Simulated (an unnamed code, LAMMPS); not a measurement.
## Liquid mixture of pyrrole and H2O at 300 K (156 atoms): a reference run and its variants

Density of this cell: 0.971 g/cm³. The cell holds 156 atoms: 60 C, 15 N, 79 H and 2 O. Cell: a = 12.125 Å, b = 12.125 Å, c = 12.125 Å, α = 90.0°, β = 90.0°, γ = 90.0°. 15 pyrrole, 2 H2O placed at random, at 0.971 g/cm³; overlaps pushed apart, then 10 ps at 450 K with MMFF94 bonds, angles, torsions, charges and radii (Halgren, J. Comput. Chem. 17, 490 (1996)) in harmonic and 12-6 forms; SPC/E water (Berendsen, Grigera and Straatsma, J. Phys. Chem. 91, 6269 (1987)). Snapshot after 20 ps at 300 K and fixed volume.

Geometry: as in the input.

Reference run: Kohn-Sham DFT, PBE+D4, PAW (set soft_2), plane waves (unnamed code), cutoff 420 eV, Γ point, fixed occupations.

```
r.m.s. force component                           : 1.052 eV/Å
pressure                                         : 1.658 GPa
gap (highest filled to lowest empty level) : 3.624 eV
SCF cycles                                       : 10
time                                             : 14 s on 8 threads of Arm Neoverse V2, shared host
```

Q: Estimate how much each variant changes the results, and its time and memory.
- norm-conserving potentials (1240 eV)
- dispersion D3(BJ)+ATM
- k-mesh 2×2×2
- support functions high
- spin polarised
- cutoff 300 eV
- functional PBE0+D4
- functional RPBE+D4
- scf.mixing.preconditioner = "kerker"

Each row is set against the plane-wave reference (Kohn-Sham DFT, PBE+D4, PAW (set soft_2), plane waves; r.m.s. force component 1.05 eV/Å). Energies are set beside the reference only for runs with its functional, potentials and electron count. The program adds a Pulay correction for the finite basis to its stress, so pressure follows the cutoff otherwise than in a code without one. Times are for 8 threads of Arm Neoverse V2, shared host. The reference's time includes ELF and grids, which some other runs skip.

```tsv
run	Δ force, r.m.s. (meV/Å)	share of r.m.s. force (%)	Δ energy (meV/atom)	Δ pressure (GPa)	Δ gap (eV)	cycles	time	host memory (GiB)
reference	-	-	-	-	-	10	14 s	2.2
norm-conserving potentials (1240 eV)	15.3	1.45	-	-0.0224	-0.0015	12	53 s	8.0
dispersion D3(BJ)+ATM	27.7	2.63	-	0.194	0	10	13 s	2.2
k-mesh 2×2×2	1.16	0.111	-0.016	-2.0e-4	2.0e-4	10	2.2 min	12
support functions high	5.77	0.548	-3.78	-0.0259	0	18	6 min	13
spin polarised §	0.014	0.0014	0	0	0	12	16 s	2.6
cutoff 300 eV	91.6	8.70	101	0.982	-0.0109	10	8.7 s	1.4
functional PBE0+D4	211	20.1	-	-2.49	1.71	18	2.9 min	5.1
functional RPBE+D4	121	11.5	-	0.561	-0.0181	10	14 s	2.2
scf.mixing.preconditioner = "kerker"	0.017	0.0016	0	0	-2.0e-4	22	19 s	2.2
```

§ No starting moments were typed, so this run doesn't test for magnetism.

Among the changes of functional, dispersion, potentials or spin set against this reference that can be judged, functional PBE0+D4 moves the forces most, by 211 meV/Å r.m.s. (20 %). Left aside here: spin polarised (0.014 meV/Å). Among numerical settings the force difference runs from 0.017 meV/Å (scf.mixing.preconditioner = "kerker") to 92 meV/Å (cutoff 300 eV). At 156 atoms the run with support functions high takes roughly 26 times the time of plane waves (whose run also made extra analyses, so the like-for-like ratio is larger), in 18 SCF cycles against 10. In energy the support functions at preset levels lie below plane waves at 420 eV. Their grid holds more waves than that cutoff, so part of the difference is likely the reference's own basis error. The gap changes by +1.71 eV with PBE0 (besides, the parameters of the dispersion term change with the functional). 

[Logs are printed without paths, hosts, clocks, repeated set-up lines and the standing remarks that a program may print on its own settings, such as how far it seeks lower states.]

[Hosts, paths, dates, database ids (printed as entryN), source tags and the programs' standing remarks are cut or masked in the printed files.]

[The MMFF94 radii named for the starting cell were scaled by 0.96; in molecules described by MMFF94, hydrogen bound to N, O or S took a small fixed 12-6 site in their place.]
